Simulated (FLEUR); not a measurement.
## CrSe2: which magnetic order is lowest

Does CrSe2 prefer parallel or opposed moments?

Calculated with FLEUR MaX-R8.1; PBE with U = 3.5 eV on Cr d; all-electron FLAPW, Dirac cores, scalar-relativistic bands.

**1. Set-up**

It takes space group P-3m1 (No. 164, trigonal). Conventional cell: a = 3.528 Å, b = 3.528 Å, c = 5.773 Å, α = 90.00°, β = 90.00°, γ = 120.00°. Cr has 6 Se at 2.49 Å nearest. Nearest to Se lie 3 Cr at 2.49 Å. Farther neighbours and most contacts between anions are not listed.

As a file:

```cif
data_structure
_symmetry_space_group_name_H-M 'P-3m1'
_symmetry_Int_Tables_number 164
_cell_length_a 3.5281
_cell_length_b 3.5281
_cell_length_c 5.7730
_cell_angle_alpha 90.000
_cell_angle_beta 90.000
_cell_angle_gamma 120.000
_cell_volume 62.23
loop_
_atom_site_label
_atom_site_type_symbol
_atom_site_symmetry_multiplicity
_atom_site_Wyckoff_symbol
_atom_site_fract_x
_atom_site_fract_y
_atom_site_fract_z
_atom_site_occupancy
Cr1 Cr 1 a 0.00000 0.00000 0.00000 1
Se1 Se 2 d 0.66667 0.33333 0.75285 1
```

The cell comes from a database of computed structures and need not be the stable phase.

**2. Order 1, typed as ferro +**

The parallel start is the test of whether parallel moments hold. The U counters the self-interaction that shrinks the moments of a localised shell.

inpgen writes inp.xml from crystal.txt; cutoffs, mixing, functional, smearing and local orbitals are then set in the file. The k list default-1 (kpts.xml, not shown) is a Γ-centred 8×8×4 mesh; where the ranks do not divide the number of points, some are split in two of half the weight.

inp.xml reads:

```
<?xml version="1.0" encoding="UTF-8" standalone="no"?>
<fleurInput fleurInputVersion="0.39">
   <comment>
      CrSe2
   </comment>
   <calculationSetup>
      <cutoffs Kmax="3.6" Gmax="10.8" GmaxXC="10.8" numbands="0"/>
      <scfLoop itmax="120" minDistance="0.0001" maxIterBroyd="15" imix="Anderson" alpha="0.05" precondParam="0.0" spinf="2.0" sdNocoIR="T"/>
      <coreElectrons ctail="T" frcor="F" kcrel="0" coretail_lmax="0"/>
      <xcFunctional name="pbe" relativisticCorrections="F"/>
      <magnetism jspins="2"/>
      <soc l_soc="F" theta="0.0" phi="0.0" spav="F"/>
      <expertModes spex="0" secvar="F"/>
      <geometryOptimization l_f="F" forcealpha="1.0" forcemix="BFGS" epsdisp="0.00001" epsforce="0.00001"/>
      <ldaU l_linMix="F" mixParam="0.05" spinf="1.0"/>
   </calculationSetup>
   <cell>
      <bzIntegration valenceElectrons="46.0" mode="hist" fermiSmearingEnergy="0.00183747">
         <kPointListSelection listName="default-1"/>
         <xi:include xmlns:xi="http://www.w3.org/2001/XInclude" href="kpts.xml"> </xi:include>
      </bzIntegration>
      <xi:include xmlns:xi="http://www.w3.org/2001/XInclude" href="sym.xml"> </xi:include>
      <bulkLattice scale="1.0">
         <bravaisMatrix>
            <row-1>    6.6670781183330181     0.0000000000188973     0.0000000000000000</row-1>
            <row-2>   -3.3335390591665091     5.7738590194852479     0.0000000000000000</row-2>
            <row-3>    0.0000000000000000     0.0000000000000000    10.9094396806507401</row-3>
         </bravaisMatrix>
      </bulkLattice>
   </cell>
   <atomSpecies>
      <species name="Chromium (3.000" element="Cr" atomicNumber="24">
         <mtSphere radius="2.29" gridPoints="757" logIncrement="0.016"/>
         <atomicCutoffs lmax="8" lnonsphr="6"/>
         <electronConfig flipSpins="F">
            <coreConfig>(1s1/2) (2s1/2) (2p1/2) (2p3/2)</coreConfig>
            <valenceConfig>(3s1/2) (3p1/2) (3p3/2) (4s1/2) (3d3/2) (3d5/2)</valenceConfig>
            <stateOccupation state="(4s1/2)" spinUp="0.5" spinDown="0.5"/>
            <stateOccupation state="(3d3/2)" spinUp="1.0" spinDown="1.0"/>
            <stateOccupation state="(3d5/2)" spinUp="3.0" spinDown="0.0"/>
         </electronConfig>
         <energyParameters s="4" p="4" d="3" f="4"/>
         <ldaU l="2" U="3.5" J="0.0" l_amf="F"/>
         <lo type="SCLO" l="0" n="3" eDeriv="0"/>
         <lo type="SCLO" l="1" n="3" eDeriv="0"/>
      </species>
      <species name="Selenium (Se)" element="Se" atomicNumber="34">
         <mtSphere radius="2.29" gridPoints="757" logIncrement="0.016"/>
         <atomicCutoffs lmax="8" lnonsphr="6"/>
         <electronConfig flipSpins="F">
            <coreConfig>(1s1/2) (2s1/2) (2p1/2) (2p3/2) (3s1/2) (3p1/2) (3p3/2)</coreConfig>
            <valenceConfig>(4s1/2) (3d3/2) (3d5/2) (4p1/2) (4p3/2)</valenceConfig>
            <stateOccupation state="(4p1/2)" spinUp="0.666667" spinDown="0.666667"/>
            <stateOccupation state="(4p3/2)" spinUp="1.333333" spinDown="1.333333"/>
         </electronConfig>
         <energyParameters s="4" p="4" d="3" f="4"/>
      </species>
   </atomSpecies>
   <atomGroups>
      <atomGroup species="Chromium (3.000">
         <relPos label="                   1">.0000000000 .0000000000 .0000000000</relPos>
         <force calculate="T" relaxXYZ="TTT"/>
      </atomGroup>
      <atomGroup species="Selenium (Se)">
         <relPos label="                   2">-1.000/3.000 1.000/3.000 -.2471489900</relPos>
         <relPos label="                   3">1.000/3.000 -1.000/3.000 .2471489900</relPos>
         <force calculate="T" relaxXYZ="TTT"/>
      </atomGroup>
   </atomGroups>
   <output dos="F" band="F" slice="F">
      <bandDOS minEnergy="-.5*Htr" maxEnergy="0.5*Htr" sigma="0.015" storeEVData="T"/>
      <plotting iplot="0" polar="F">
         <plot TwoD="T" vec1="  1.0  0.0  0.0" vec2="  0.0  1.0  0.0" vec3="  0.0  0.0  1.0" zero="  0.0  0.0  0.0" file="plot"/>
      </plotting>
      <moessbauerParams electricFieldGradient="F" isomerShift="F" coreHyperfine="F" valenceHyperfine="F"/>
   </output>
</fleurInput>
```

crystal.txt reads:

```
CrSe2
&input film=F cartesian=F /
3.52806580358  0.00000000001  0.00000000000
-1.76403290179  3.05539461212  0.00000000000
0.00000000000  0.00000000000  5.77302686280
1.8897261246
1.0 1.0 1.0

3
24 0.00000000000  0.00000000000  0.00000000000 : 3.000
34 0.66666666667  0.33333333333  0.75285101000
34 0.33333333333  0.66666666667  0.24714899000

&kpt div1=8 div2=8 div3=4 gamma=T /
```

Command:

```bash
> OMP_NUM_THREADS=1 inpgen -f crystal.txt > inpgen.log  # inp.xml is then edited as shown
> OMP_NUM_THREADS=1 mpirun -n 4 fleur_MPI > fleur.log
```

What it wrote:

```text
Welcome to FLEUR        (www.flapw.de)
      MaX-Release 8.1          (www.max-centre.eu)

 ========== k-point set info ==========
 Selected k-point list: default-1
 k-point list type: mesh
 0 x 0 x 0
 Number of k points: 36

 ------------Calculation Setup---------------------------
 Number of MPI-tasks      :            4
 Number of PE/node        :            4
 Number of OMP-threads    :            1
 k-points in parallel     :            4
 pe's per k-point         :            1
 No of k-point loops      :            9
 Eigenvalue solver        :       lapack
 Number of basis functions:          361
 Approximate size of matrices (H+S) per k-point:         0.002 GB
 --------------------------------------------------------
 no density matrix found ... skipping LDA+U
 Reset of history
 Iteration:     1   Distance:      23.34925538 me/bohr^3
 Iteration:     2   Distance:      19.73933842 me/bohr^3
 Iteration:     3   Distance:      11.83123767 me/bohr^3
 Iteration:     4   Distance:       9.51028829 me/bohr^3
 Iteration:     5   Distance:       7.26343252 me/bohr^3
 Iteration:     6   Distance:       3.17409398 me/bohr^3
 Iteration:     7   Distance:       2.94566874 me/bohr^3
 Iteration:     8   Distance:       1.94093362 me/bohr^3
 Iteration:     9   Distance:       0.80611702 me/bohr^3
 Iteration:    10   Distance:       0.42270285 me/bohr^3
 Iteration:    11   Distance:       0.24435569 me/bohr^3
 Iteration:    12   Distance:       0.05733491 me/bohr^3
 Iteration:    13   Distance:       0.08925263 me/bohr^3
 Iteration:    14   Distance:       0.05946083 me/bohr^3
 Iteration:    15   Distance:       0.05671582 me/bohr^3
 Iteration:    16   Distance:       0.01740132 me/bohr^3
 Iteration:    17   Distance:       0.01235793 me/bohr^3
 Iteration:    18   Distance:       0.00883260 me/bohr^3
 Iteration:    19   Distance:       0.00596403 me/bohr^3
 Iteration:    20   Distance:       0.00222955 me/bohr^3
 Iteration:    21   Distance:       0.00227656 me/bohr^3
 Iteration:    22   Distance:       0.00117363 me/bohr^3
 Iteration:    23   Distance:       0.00022415 me/bohr^3
 Iteration:    24   Distance:       0.00008905 me/bohr^3

 ********************************************************************
 Run finished successfully
 Stop message:
   all done
 ********************************************************************

--- out.xml (last complete iteration) ---
<iteration numberForCurrentRun="   24" overallNumber="   24">
         [... left out ...]
         <bandgap value="0.0000000000" units="eV"/>
         <sumValenceSingleParticleEnergies value="-42.4058338628" units="Htr"/>
         <FermiEnergy value="0.2105306421" units="Htr"/>
         <valenceDensity>
            <mtCharges spin="1">
               <mtCharge atomType="1" total="7.7756060" s="1.1395099" p="3.1315485" d="3.4902459" f="0.0119075"/>
               <mtCharge atomType="2" total="6.9660528" s="0.7822203" p="1.1716234" d="5.0039874" f="0.0061730"/>
            </mtCharges>
            <mtCharges spin="2">
               <mtCharge atomType="1" total="4.7384718" s="1.1049651" p="3.1134973" d="0.5027407" f="0.0139984"/>
               <mtCharge atomType="2" total="7.2147631" s="0.7841046" p="1.4270132" d="5.0007358" f="0.0022585"/>
            </mtCharges>
            <spinDependentCharge spin="1" total="24.2931013" interstitial="2.5853897" mtSpheres="21.7077116"/>
            <spinDependentCharge spin="2" total="21.7068987" interstitial="2.5389006" mtSpheres="19.1679981"/>
            <totalCharge value="46.0000000000"/>
         </valenceDensity>
         [... left out ...]
         <allElectronCharges>
            <spinDependentCharge spin="1" total="47.2931013" interstitial="2.5855061" mtSpheres="44.7075953"/>
            <spinDependentCharge spin="2" total="44.7068987" interstitial="2.5390185" mtSpheres="42.1678801"/>
            <totalCharge value="91.9999999852"/>
         </allElectronCharges>
         <magneticMomentsInMTSpheres units="muBohr">
            <globalMagMoment atomType="1" vec="0.00000   0.00000   3.03713"/>
            <localMagMoment atomType="1" vec="0.00000   0.00000   3.03713"/>
            <globalMagMoment atomType="2" vec="0.00000   0.00000  -0.24871"/>
            <localMagMoment atomType="2" vec="0.00000   0.00000  -0.24871"/>
         </magneticMomentsInMTSpheres>
         <moessbauerParams unitsHFF="kG" unitsIS="e/bohr^3" unitsEFG="Htr/bohr^2">
         </moessbauerParams>
         <totalEnergy value="    -5911.2820654396" units="Htr">
            <sumOfEigenvalues value="    -3424.3213590743">
               <coreElectrons value="-3381.9155252115"/>
               <valenceElectrons value="-42.4058338628"/>
            </sumOfEigenvalues>
            <densityCoulombPotentialIntegral value="-9171.7037591324"/>
            <densityEffectivePotentialIntegral value="-9464.2717914329"/>
            <chargeDenXCDenIntegral value="-224.9789556357"/>
            <FockExchangeEnergyValence value="0.0000000000"/>
            <FockExchangeEnergyCore value="0.0000000000"/>
            <atomTypeDependentContributions atomType="1">
               <electronNucleiInteractionDifferentMTs value="1248.9412075055"/>
               <MadelungTerm value="-9.5161626295"/>
            </atomTypeDependentContributions>
            <atomTypeDependentContributions atomType="2">
               <electronNucleiInteractionDifferentMTs value="5848.6555176276"/>
               <MadelungTerm value="-33.4648827592"/>
            </atomTypeDependentContributions>
            <dftUCorrection value="-0.1761079256"/>
            <tkbTimesEntropy value="0.0003053176"/>
            <freeEnergy value="-5911.2823707572"/>
            <extrapolationTo0K value="-5911.2822180984"/>
         </totalEnergy>
         <ldaUDensityMatrix>
            <densityMatrixFor spin="1" atomType="1" uIndex="1" l="2" U="3.50000000" J="0.00000000">
               (+0.73202,+0.00000) (+0.00000,+0.00000) (+0.00000,+0.00000) (+0.00000,-0.19841) (+0.00000,+0.00000)
               (+0.00000,+0.00000) (+0.57728,+0.00000) (+0.00000,+0.00000) (+0.00000,+0.00000) (+0.00000,+0.19841)
               (+0.00000,+0.00000) (+0.00000,+0.00000) (+0.87166,+0.00000) (+0.00000,+0.00000) (+0.00000,+0.00000)
               (+0.00000,+0.19841) (+0.00000,+0.00000) (+0.00000,+0.00000) (+0.57728,+0.00000) (+0.00000,+0.00000)
               (+0.00000,+0.00000) (+0.00000,-0.19841) (+0.00000,+0.00000) (+0.00000,+0.00000) (+0.73202,+0.00000)
            </densityMatrixFor>
            <densityMatrixFor spin="2" atomType="1" uIndex="1" l="2" U="3.50000000" J="0.00000000">
               (+0.09088,+0.00000) (+0.00000,+0.00000) (+0.00000,+0.00000) (+0.00000,+0.07736) (+0.00000,+0.00000)
               (+0.00000,+0.00000) (+0.14382,+0.00000) (+0.00000,+0.00000) (+0.00000,+0.00000) (+0.00000,-0.07736)
               (+0.00000,+0.00000) (+0.00000,+0.00000) (+0.03336,+0.00000) (+0.00000,+0.00000) (+0.00000,+0.00000)
               (+0.00000,-0.07736) (+0.00000,+0.00000) (+0.00000,+0.00000) (+0.14382,+0.00000) (+0.00000,+0.00000)
               (+0.00000,+0.00000) (+0.00000,+0.07736) (+0.00000,+0.00000) (+0.00000,+0.00000) (+0.09088,+0.00000)
            </densityMatrixFor>
         </ldaUDensityMatrix>
         <ldaUDensityMatrixConvergence>
            <distance spin="1" distance="0.000006"/>
            <distance spin="2" distance="0.000004"/>
         </ldaUDensityMatrixConvergence>
         <densityConvergence units="me/bohr^3">
            <chargeDensity spin="1" distance="0.0000694548"/>
            <chargeDensity spin="2" distance="0.0000387496"/>
            <overallChargeDensity distance="0.0000687128"/>
            <spinDensity distance="0.0000890480"/>
         </densityConvergence>
      </iteration>
```

Run time: 21 s. Hardware: 4 MPI ranks of Arm Neoverse V2, shared host; peak memory 0.27 GiB.

Spin moment in the muffin-tin sphere by atom:

```
atom  spin moment in the muffin-tin sphere (μB)
 Cr1                                       3.04
 Se2                                      -0.25
 Se3                                      -0.25
```

This step gave:

```
free energy                                                       : -160854.1878 eV
program's band gap on this mesh (in a metal only a level spacing) : 0 eV
magnetization                                                     : 2.586 μB
final state                                                       : ferromagnetic, with opposed induced moments
```

After 24 cycles the largest moment stands at 3.04 μB.

(Part 1 of 3 ends here.)

[Logs and program files are shortened in this print: banners, set-up blocks, solver, clock and traceback lines can be left out without a mark of their own.]

[Logs are printed without paths, hosts, clocks, repeated set-up lines and the standing remarks that a program may print on its own settings, such as how far it seeks lower states.]

[Hosts, paths, dates, database ids (printed as entryN), source tags and the programs' standing remarks are cut or masked in the printed files.]

[Where a cell is said to come from a database of computed structures, the database is the Materials Project.]
